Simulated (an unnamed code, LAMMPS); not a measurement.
**Glassy 58ZnO-42GeO2 (mol %) (104 atoms) in motion**

How do the atoms of glassy 58ZnO-42GeO2 (mol %) (104 atoms) move, and what local order do they keep?

Method: Kohn-Sham DFT, PBE, PAW (set soft_2), plane waves, in the unnamed code.

### 1. Set-up

The cell holds 104 atoms: 25 Zn, 18 Ge and 61 O. Cell: a = 11.290 Å, b = 11.290 Å, c = 11.290 Å, α = 90.0°, β = 90.0°, γ = 90.0°. 104 atoms (25 Zn, 18 Ge, 61 O) placed at random at 4.35 g/cm³, melted at 4000 K for 10 ps at fixed volume with the Morse and Coulomb pair potential with partial charges (Pedone, Malavasi, Menziani, Cormack and Segre, J. Phys. Chem. B 110, 11780 (2006)). Quenched from 4000 K to 300 K at 200 K/ps and fixed volume, held 10 ps at zero pressure.

Limits known from the start: The quench rate of 200 K/ps far exceeds what a furnace or splat quench reaches, so expect more defects and frozen-in strain than in a real sample. The network of bonds at the start is that of the classical potential that made the cell. Only the Γ point is sampled, in a cell whose shortest periodic width is 11 Å.

### 2. The classical run that made the cell

A classical potential makes the cell.

This step: classical MD, Morse and Coulomb pair potential with partial charges (Pedone, Malavasi, Menziani, Cormack and Segre, J. Phys. Chem. B 110, 11780 (2006)) (LAMMPS 22 Jul 2025 - Update 4).

in.lmp

```
# melt-quench of Zn25Ge18O61
units metal
atom_style charge
boundary p p p
region box block 0 11.4349 0 11.4349 0 11.4349
create_box 3 box
mass 1 65.3800   # Zn
mass 2 72.6300   # Ge
mass 3 15.9990   # O
create_atoms 1 random 25 816904 NULL overlap 1.5 maxtry 2000
create_atoms 2 random 18 816911 NULL overlap 1.5 maxtry 2000
create_atoms 3 random 61 816918 NULL overlap 1.5 maxtry 2000
pair_style hybrid/overlay pedone 5.5 coul/long 8.0
pair_coeff * * coul/long
pair_coeff 1 3 pedone 0.001221 3.150679 2.851850 1   # Zn-O
pair_coeff 2 3 pedone 0.158118 2.294230 2.261313 5   # Ge-O
pair_coeff 3 3 pedone 0.042395 1.379316 3.618701 22   # O-O
set type 1 charge 1.2
set type 2 charge 2.4
set type 3 charge -1.2
kspace_style pppm 1.0e-4
neigh_modify delay 0 every 1 check yes
thermo_style custom step time temp pe press density
thermo_modify norm yes
timestep 0.002
thermo 100
min_style cg
minimize 1e-4 1e-4 200 2000
reset_timestep 0
velocity all create 4000 816905 mom yes dist gaussian
fix lim all nve/limit 0.05
fix lan all langevin 4000 4000 0.2 816906 zero yes
thermo 500
run 1000 post no
# [... 7 lines left out ...]
fix md all nvt temp 4000 300 0.2
run 9250 post no
unfix md
thermo 1666
fix md all npt temp 300 300 0.2 iso 0 0 2
run 5000 post no
unfix md
write_dump all custom glass.dump id type xs ys zs modify sort id
```

Started as:

```sh
$ lmp -in in.lmp -log none -nocite
```

Numbers of over 12 decimals in the logs are rounded to 6 here.

Log:

```text
LAMMPS (22 Jul 2025 - Update 4)
Created orthogonal box = (0 0 0) to (11.4349 11.4349 11.4349)
Created 25 atoms
Created 18 atoms
Created 61 atoms
PPPM initialization ...
  G vector (1/distance) = 0.37801267
  grid = 12 12 12
  estimated relative force accuracy = 6.1579791e-05
   Step          Time           Temp          PotEng         Press         Density
         0   0              0             -2.3292954      524716.63      4.351028
        93   0.186          0             -12.294079     -1714.5132      4.351028
Minimization stats:
  Stopping criterion = energy tolerance
  Energy initial, next-to-last, final =
     -2.32929539561829  -12.2931283792041  -12.2940785750879
  Force two-norm initial, final = 272.66407 2.0456441
  Iterations, force evaluations = 93 125
   Step          Time           Temp          PotEng         Press         Density
         0   0              4000          -12.294079      36329.282      4.351028
       500   1              2346.5053     -12.042702     -10078.365      4.351028
      1000   2              2063.3586     -12.048131      21120.044      4.351028
   Step          Time           Temp          PotEng         Press         Density
      1000   2              2063.3586     -12.048131      21120.044      4.351028
      1666   3.332          4231.3671     -11.688233      26483.643      4.351028
      2499   4.998          3969.8432     -11.840819      25933.953      4.351028
      3332   6.664          4551.2343     -11.830967      47921.003      4.351028
      4165   8.33           4261.0413     -11.725221      60202.072      4.351028
      4998   9.996          3485.9718     -11.731342      40185.211      4.351028
      5831   11.662         4159.6626     -11.749567      50845.403      4.351028
[... 1 line left out ...]
   Step          Time           Temp          PotEng         Press         Density
[... 12 lines left out ...]
   Step          Time           Temp          PotEng         Press         Density
[... 1 line left out ...]
     16660   33.32          374.86212     -12.390841     -436.02851      4.5640004
     18326   36.652         309.09245     -12.396393     -562.42621      4.5779833
     19992   39.984         292.37593     -12.393772      2590.8716      4.5607339
     20250   40.5           296.5043      -12.391714     -3653.525       4.5211508
```

### 3. Dynamics started at 400 K

A Nosé–Hoover thermostat steers the temperature while disturbing the dynamics little. The time step is 1.0 fs.

input.yaml

```yaml
crystal:
  lattice:
    - [11.28964, 0.0, 0.0]
    - [0.0, 11.28964, 0.0]
    - [0.0, 0.0, 11.28964]
  atoms:
    - { symbol: Zn, position: [0.29178, 0.85393, 0.19235] }
    - { symbol: Zn, position: [0.86857, 0.57188, 0.02981] }
    - { symbol: Zn, position: [0.26104, 0.41442, 0.6587] }
    - { symbol: Zn, position: [0.2599, 0.93822, 0.93066] }
    - { symbol: Zn, position: [0.00328, 0.48373, 0.73237] }
    - { symbol: Zn, position: [0.3941, 0.24612, 0.4779] }
    - { symbol: Zn, position: [0.70908, 0.92127, 0.77108] }
    - { symbol: Zn, position: [0.85218, 0.24497, 0.55486] }
    - { symbol: Zn, position: [0.71092, 0.35582, 0.70168] }
    - { symbol: Zn, position: [0.93081, 0.47133, 0.26146] }
    - { symbol: Zn, position: [0.00609, 0.96507, 0.13556] }
    - { symbol: Zn, position: [0.18418, 0.24309, 0.80335] }
    - { symbol: Zn, position: [0.12517, 0.13038, 0.61457] }
    - { symbol: Zn, position: [0.17105, 0.84957, 0.68968] }
    - { symbol: Zn, position: [0.92997, 0.17033, 0.35263] }
    - { symbol: Zn, position: [0.64472, 0.70511, 0.815] }
    - { symbol: Zn, position: [0.21934, 0.34238, 0.1937] }
    - { symbol: Zn, position: [0.40873, 0.70603, 0.36115] }
    - { symbol: Zn, position: [0.36452, 0.71221, 0.72395] }
    - { symbol: Zn, position: [0.89264, 0.82471, 0.90084] }
    - { symbol: Zn, position: [0.84268, 0.50629, 0.554] }
    - { symbol: Zn, position: [0.44972, 0.46566, 0.37323] }
    - { symbol: Zn, position: [0.58563, 0.80482, 0.54539] }
    - { symbol: Zn, position: [0.11244, 0.32559, 0.44879] }
    - { symbol: Zn, position: [0.16738, 0.16188, 0.02714] }
    - { symbol: Ge, position: [0.69399, 0.58, 0.33511] }
    - { symbol: Ge, position: [0.21193, 0.11462, 0.29077] }
    - { symbol: Ge, position: [0.51579, 0.51834, 0.64168] }
    - { symbol: Ge, position: [0.93392, 0.75754, 0.67927] }
    - { symbol: Ge, position: [0.53754, 0.42586, 0.92422] }
    - { symbol: Ge, position: [0.56972, 0.10727, 0.62947] }
    - { symbol: Ge, position: [0.8495, 0.88619, 0.43189] }
    - { symbol: Ge, position: [0.33536, 0.97008, 0.48809] }
    - { symbol: Ge, position: [0.03368, 0.72755, 0.25887] }
    - { symbol: Ge, position: [0.94538, 0.09662, 0.88408] }
    - { symbol: Ge, position: [0.74136, 0.77927, 0.11558] }
    - { symbol: Ge, position: [0.52045, 0.93395, 0.02205] }
    - { symbol: Ge, position: [0.18495, 0.6021, 0.4927] }
    - { symbol: Ge, position: [0.12582, 0.47336, 0.954] }
    - { symbol: Ge, position: [0.42995, 0.16463, 0.88582] }
    - { symbol: Ge, position: [0.77571, 0.29964, 0.04524] }
    - { symbol: Ge, position: [0.66503, 0.278, 0.30455] }
    - { symbol: Ge, position: [0.36573, 0.56514, 0.11027] }
    - { symbol: O, position: [0.61795, 0.87442, 0.12422] }
    - { symbol: O, position: [0.44523, 0.07894, 0.53241] }
    - { symbol: O, position: [0.71559, 0.81043, 0.44233] }
    - { symbol: O, position: [0.85521, 0.98473, 0.84315] }
    - { symbol: O, position: [0.72062, 0.67234, 0.21828] }
    - { symbol: O, position: [0.04835, 0.03464, 0.98418] }
    - { symbol: O, position: [0.14061, 0.46624, 0.54375] }
    - { symbol: O, position: [0.02766, 0.80583, 0.78628] }
    - { symbol: O, position: [0.85994, 0.20156, 0.96164] }
    - { symbol: O, position: [0.66858, 0.49348, 0.57695] }
    - { symbol: O, position: [0.06668, 0.07572, 0.2552] }
    - { symbol: O, position: [0.26621, 0.16976, 0.16033] }
    - { symbol: O, position: [0.61755, 0.96427, 0.63755] }
    - { symbol: O, position: [0.57969, 0.45924, 0.7806] }
    - { symbol: O, position: [0.36681, 0.69199, 0.19397] }
    - { symbol: O, position: [0.67308, 0.36728, 0.96401] }
    - { symbol: O, position: [0.49748, 0.15139, 0.7537] }
    - { symbol: O, position: [0.10902, 0.66436, 0.37721] }
    - { symbol: O, position: [0.30324, 0.84783, 0.79491] }
    - { symbol: O, position: [0.80341, 0.27838, 0.38536] }
    - { symbol: O, position: [0.83629, 0.02584, 0.39627] }
    - { symbol: O, position: [0.06682, 0.36098, 0.28431] }
    - { symbol: O, position: [0.92189, 0.85548, 0.56171] }
    - { symbol: O, position: [0.99283, 0.53449, 0.91126] }
    - { symbol: O, position: [0.95377, 0.61312, 0.63208] }
    - { symbol: O, position: [0.69312, 0.1995, 0.62895] }
    - { symbol: O, position: [0.40952, 0.84176, 0.46941] }
    - { symbol: O, position: [0.37438, 0.53822, 0.70873] }
    - { symbol: O, position: [0.74815, 0.68956, 0.9804] }
    - { symbol: O, position: [0.93036, 0.82164, 0.3196] }
    - { symbol: O, position: [0.13546, 0.33623, 0.0269] }
    - { symbol: O, position: [0.01612, 0.20296, 0.51728] }
    - { symbol: O, position: [0.21414, 0.97824, 0.57858] }
    - { symbol: O, position: [0.28688, 0.99154, 0.34143] }
    - { symbol: O, position: [0.70564, 0.23568, 0.16533] }
    [... 20 atom lines left out ...]
    - { symbol: O, position: [0.86344, 0.87112, 0.08843] }
    - { symbol: O, position: [0.87765, 0.38304, 0.66677] }
    - { symbol: O, position: [0.28327, 0.12678, 0.88916] }
    - { symbol: O, position: [0.45987, 0.39964, 0.54943] }
    - { symbol: O, position: [0.24914, 0.24409, 0.64207] }
    - { symbol: O, position: [0.23615, 0.54811, 0.02604] }
kpoints:
  mp_grid: { grid: [1, 1, 1] }
hamiltonian:
  xc: pbe
scf:
  occupations: { method: gaussian, width: 0.05 }
output:
  forces: true
md:
  timestep: 1.0
  n_steps: 101
  ensemble: nvt_nose_hoover
  temperature: 400
  initial_velocities: maxwell_boltzmann
  seed: 8321
```

Started as:

```sh
$ dft run input.yaml --threads 4 --pin off --max-ram 8192MiB --backend cpu --events-out ev --progress --plain --runs-dir out
```

Log:

```text
Warning: md: disabling space-group detection — thermal motion breaks the input geometry's symmetry, so no spatial operation reduces the k-mesh or symmetrises the density; time reversal is kept, so that k and −k are solved as one point where they differ and the mesh holds both, and exact exchange and, on two spinor components, a DFT+U term hold to it where the run has them: [...]
Engine: dft, x86_64-unknown-linux-gnu
Pseudopotentials: kind: paw
Pseudopotential: Zn, paw, valence charge 12, recommended cutoff 420 eV (normal), Zn.paw
Pseudopotential: Ge, paw, valence charge 14, recommended cutoff 420 eV (normal), Ge.paw
Pseudopotential: O, paw, valence charge 6, recommended cutoff 420 eV (normal), O.paw
Functional definition: PBE
  parameter kappa = 0.804
  parameter beta = 0.066725
  exchange = pbe_x(kappa = kappa, mu = beta*pi^2/3)
  correlation = pbe_c(beta = beta)
Crystal: 104 atoms, lattice volume = 1438.932 Å³
Basis set: ecut = 420 eV, 28113 PW (Γ), exchange–correlation on 160×160×160 points (8 copies of the dense FFT grid, shifted against one another)
Bands: 563, of which v1, the nominal top of the filled ones, is band 459 counted from 1 (458 counted from 0)
Symmetry: 1 space group operations
k-points: 1
Non-local potential: Zn, projectors of the file, l = 0: 2, l = 1: 2, l = 2: 3, l = 3: 1
Non-local potential: Ge, projectors of the file, l = 0: 2, l = 1: 2, l = 2: 3, l = 3: 1
Non-local potential: O, projectors of the file, l = 0: 2, l = 1: 2, l = 2: 1
PAW form: soft (Blöchl's): semilocal exchange-correlation on the pseudo side does not see the compensation charge
PAW one-centre angular grid: Zn, 590 points (default); XC on 64 Gauss nodes
PAW one-centre angular grid: Ge, 590 points (default); XC on 64 Gauss nodes
PAW one-centre angular grid: O, 110 points (default); XC on 64 Gauss nodes
Initial density: superposition of atomic densities (neutral atoms: chi_scale 0, normalization atom), corrected by the library's trained network
Initial wavefunctions: pseudopotential atomic-orbital guess
Functional: x = pbe(κ = 0.804, μ = 0.219515), c = pbe(β = 0.066725)
SCF iter   1: F=—  HF=-194884.099311 eV  |F-HF|=—  |Δ(HF+E_count)|=         —  Δρ=2.85e-3  dr2=2.11e-1  ethr=1.77e-3  ⟨swp⟩=6.0  Hψ=2108  notcnv=0  defer=59
preconditioner: auto → Resta (q_TF=auto, 2.531 Å⁻¹)  ε∞=4.1  [insulator: Δε(μ)=1.057 eV  Ē_g=16.777 eV  σ=0.050 eV  W_gap=1.00  n_scr=388 (ndim 8)  ℏωp=29.7 eV  f_vac=0.185  D(μ)=0.00/eV (n_scr^D=0)  ε∞_Penn≈4.1]
SCF iter   2: F=—  HF=-194884.079187 eV  |F-HF|=—  |Δ(HF+E_count)|=   2.01e-2  Δρ=1.56e-3  dr2=5.50e-2  ethr=2.30e-5  ⟨swp⟩=2.0  Hψ=1018  notcnv=0  defer=96
SCF iter   3: F=—  HF=-194884.072716 eV  |F-HF|=—  |Δ(HF+E_count)|=   6.47e-3  Δρ=8.04e-4  dr2=1.74e-2  ethr=5.99e-6  ⟨swp⟩=2.0  Hψ=785  notcnv=0  defer=96
SCF iter   4: F=—  HF=-194884.069623 eV  |F-HF|=—  |Δ(HF+E_count)|=   3.09e-3  Δρ=2.82e-4  dr2=1.33e-3  ethr=1.90e-6  ⟨swp⟩=2.0  Hψ=783  notcnv=0  defer=96
SCF iter   5: F=—  HF=-194884.069742 eV  |F-HF|=—  |Δ(HF+E_count)|=   1.19e-4  Δρ=1.89e-4  dr2=4.80e-4  ethr=1.44e-7  ⟨swp⟩=2.0  Hψ=803  notcnv=0  defer=96
SCF iter   6: F=—  HF=-194884.069738 eV  |F-HF|=—  |Δ(HF+E_count)|=   4.26e-6  Δρ=4.81e-5  dr2=3.65e-5  ethr=5.23e-8  ⟨swp⟩=2.0  Hψ=825  notcnv=0  defer=96
SCF iter   7: F=—  HF=-194884.067616 eV  |F-HF|=—  |Δ(HF+E_count)|=   2.12e-3  Δρ=3.11e-5  dr2=1.32e-5  ethr=3.98e-9  ⟨swp⟩=2.0  Hψ=1013  notcnv=0  defer=96
SCF iter   8: F=—  HF=-194884.067620 eV  |F-HF|=—  |Δ(HF+E_count)|=   4.16e-6  Δρ=1.09e-5  dr2=1.92e-6  ethr=1.44e-9  ⟨swp⟩=2.0  Hψ=801  notcnv=0  defer=96
SCF iter   9: F=—  HF=-194884.067622 eV  |F-HF|=—  |Δ(HF+E_count)|=   1.23e-6  Δρ=5.66e-6  dr2=4.65e-7  ethr=2.09e-10  ⟨swp⟩=2.0  Hψ=917  notcnv=0  defer=96
SCF iter  10: F=-194884.067622 eV  HF=-194884.067622 eV  |F-HF|=2.84e-8  |Δ(HF+E_count)|=   1.21e-7  Δρ=2.58e-6  dr2=9.76e-8  ethr=1.09e-11  ⟨swp⟩=2.0  Hψ=1943  notcnv=0
[...]
md step     5: t =     5.00 fs  T =   461.6 K  F+E_penalty+E_count = -194884.89146661 eV  E_kin = 6.146145 eV  conserved = -194878.74481846 eV  (4 SCF iters)
md step     7: t =     7.00 fs  T =   500.3 K  F+E_penalty+E_count = -194885.40968568 eV  E_kin = 6.661393 eV  conserved = -194878.74653029 eV  (3 SCF iters)
md step     9: t =     9.00 fs  T =   535.2 K  F+E_penalty+E_count = -194885.87742786 eV  E_kin = 7.124920 eV  conserved = -194878.74800380 eV  (4 SCF iters)
md step    11: t =    11.00 fs  T =   558.7 K  F+E_penalty+E_count = -194886.19698589 eV  E_kin = 7.439000 eV  conserved = -194878.74862425 eV  (4 SCF iters)
md step    13: t =    13.00 fs  T =   567.6 K  F+E_penalty+E_count = -194886.32238327 eV  E_kin = 7.557505 eV  conserved = -194878.74814134 eV  (3 SCF iters)
md step    15: t =    15.00 fs  T =   563.5 K  F+E_penalty+E_count = -194886.27532418 eV  E_kin = 7.501848 eV  conserved = -194878.74681238 eV  (4 SCF iters)
md step    17: t =    17.00 fs  T =   551.8 K  F+E_penalty+E_count = -194886.13042265 eV  E_kin = 7.346295 eV  conserved = -194878.74523767 eV  (3 SCF iters)
md step    19: t =    19.00 fs  T =   539.4 K  F+E_penalty+E_count = -194885.97868763 eV  E_kin = 7.181525 eV  conserved = -194878.74407677 eV  (3 SCF iters)
md step    21: t =    21.00 fs  T =   531.4 K  F+E_penalty+E_count = -194885.88813934 eV  E_kin = 7.075378 eV  conserved = -194878.74371008 eV  (4 SCF iters)
md step    23: t =    23.00 fs  T =   529.4 K  F+E_penalty+E_count = -194885.87955986 eV  E_kin = 7.048636 eV  conserved = -194878.74413832 eV  (4 SCF iters)
md step    25: t =    25.00 fs  T =   531.4 K  F+E_penalty+E_count = -194885.92603174 eV  E_kin = 7.074597 eV  conserved = -194878.74501824 eV  (4 SCF iters)
[...]
md step    93: t =    93.00 fs  T =   510.6 K  F+E_penalty+E_count = -194886.99911392 eV  E_kin = 6.797836 eV  conserved = -194878.74773658 eV  (4 SCF iters)
md step    95: t =    95.00 fs  T =   486.2 K  F+E_penalty+E_count = -194886.71178544 eV  E_kin = 6.473243 eV  conserved = -194878.74656036 eV  (4 SCF iters)
md step    97: t =    97.00 fs  T =   463.1 K  F+E_penalty+E_count = -194886.43876194 eV  E_kin = 6.165921 eV  conserved = -194878.74561123 eV  (3 SCF iters)
md step    99: t =    99.00 fs  T =   446.0 K  F+E_penalty+E_count = -194886.24200497 eV  E_kin = 5.937443 eV  conserved = -194878.74505622 eV  (2 SCF iters)
md step   101: t =   101.00 fs  T =   437.6 K  F+E_penalty+E_count = -194886.16032739 eV  E_kin = 5.826209 eV  conserved = -194878.74475474 eV  (8 SCF iters)
SCF converged after 8 iterations
Free energy (F): -194886.160327 eV
Harris-Foulkes:  -194886.160327 eV  (|F-HF|=2.36e-9)
Internal energy: -194886.160327 eV  (E = F + TS)
E sigma→0 (E₀):  -194886.160327 eV
Fermi energy:    5.683890 eV
--- Per-component energies (eV) ---
  E_band       = -4174.718217
  E_kinetic    = 15924.624064
  E_local      = -126333.861362  (includes V_loc(G=0)·N_el)
  E_nonlocal   = 26073.892370
  E_hartree    = 53185.944119
  E_xc         = -9218.628535
  E_vxc        = -8116.989013  (∫ρ·V_xc dr)
  E_paw        = -91917.479549  (= ΣΔE_a)
  E_vpaw       = -18094.415142  (= ΣTr[D̂ρ^β])
  E_aug_tail   = 0.144094  (compensation charges beyond the density's cutoff)
  E_ewald      = -62600.795529
  E_smearing   = -0.000000  (= −TS)
  E_closure    = -0.000000  (closes the sum)
  Σ components = -194886.160327   (vs F -194886.160327, Δ=0.00e0)
--- Forces (eV/Å), atoms counted from 1 ---
  atom   1  Zn    -1.15999534     1.87481511    -0.10940717
  atom   2  Zn    -0.43246974     1.68708138    -1.28297175
  atom   3  Zn    -0.30736266     0.81025726     0.09883390
  atom   4  Zn     0.18030521     0.77533830     0.06529799
  atom   5  Zn    -0.69481662     0.34453934    -0.58018705
  atom   6  Zn    -0.13085706     0.76166033    -0.05936948
  atom   7  Zn    -0.18482498    -0.71790336     0.94191559
  atom   8  Zn    -0.51439189     0.24387749     0.43923871
  atom   9  Zn     0.92026121    -0.20574472    -0.62953887
  atom  10  Zn    -0.00173008    -0.31227128    -0.21070064
  atom  11  Zn     0.37695633     1.71740947    -0.72656904
  atom  12  Zn    -0.21210434     0.19120191     0.74712849
  atom  13  Zn     0.04783779     0.08138324    -0.49724372
  atom  14  Zn     0.67995441    -0.79651186    -0.15672027
[...]
atom 103  O      0.54967056    -0.12193009    -0.21021187
  atom 104  O     -0.44814314    -1.51144672     0.55756562
  max |Σ_I F_I| component: 8.51e-5 eV/Å
--- MD trajectory: 101 steps, t = 0.0 → 101.0 fs ---
  final state: T = 437.6 K   F+E_penalty+E_count = -194886.16032739 eV   E_kin = 5.826209 eV
  conserved energy: peak-to-peak 6.654e-3 eV (6.398e-5 eV/atom) over 101.0 fs
```

Elapsed: 11 min, on 4 threads of Intel Xeon 6975P-C (Granite Rapids), shared host; peak memory 2.7 GiB; 41 min of CPU time.

The program notes that it switched symmetry off.

The trajectory, sampled:

```
time (fs)  T (K)  potential (meV/atom)  conserved (meV/atom)
      0.0    400                   0.0                  0.00
      7.0    500                 -12.9                 -0.04
     13.0    568                 -21.7                 -0.06
     20.0    535                 -17.8                 -0.02
     27.0    533                 -18.3                 -0.04
     34.0    506                 -15.7                 -0.03
     40.0    481                 -13.3                 -0.02
     47.0    500                 -16.7                 -0.03
     54.0    546                 -23.9                 -0.04
     61.0    546                 -25.5                 -0.04
     67.0    532                 -25.1                 -0.02
     74.0    556                 -29.8                 -0.05
     81.0    542                 -29.6                 -0.03
     88.0    545                 -31.6                 -0.06
     94.0    499                 -26.8                 -0.05
    101.0    438                 -20.1                 -0.03
```

Mean square displacement from the first frame to the last: Zn 0.089 Å², Ge 0.033 Å², O 0.12 Å².

[end of part 1 of 3]

[Logs are printed without paths, hosts, clocks, repeated set-up lines and the standing remarks that a program may print on its own settings, such as how far it seeks lower states.]

[Hosts, paths, dates, database ids (printed as entryN), source tags and the programs' standing remarks are cut or masked in the printed files.]
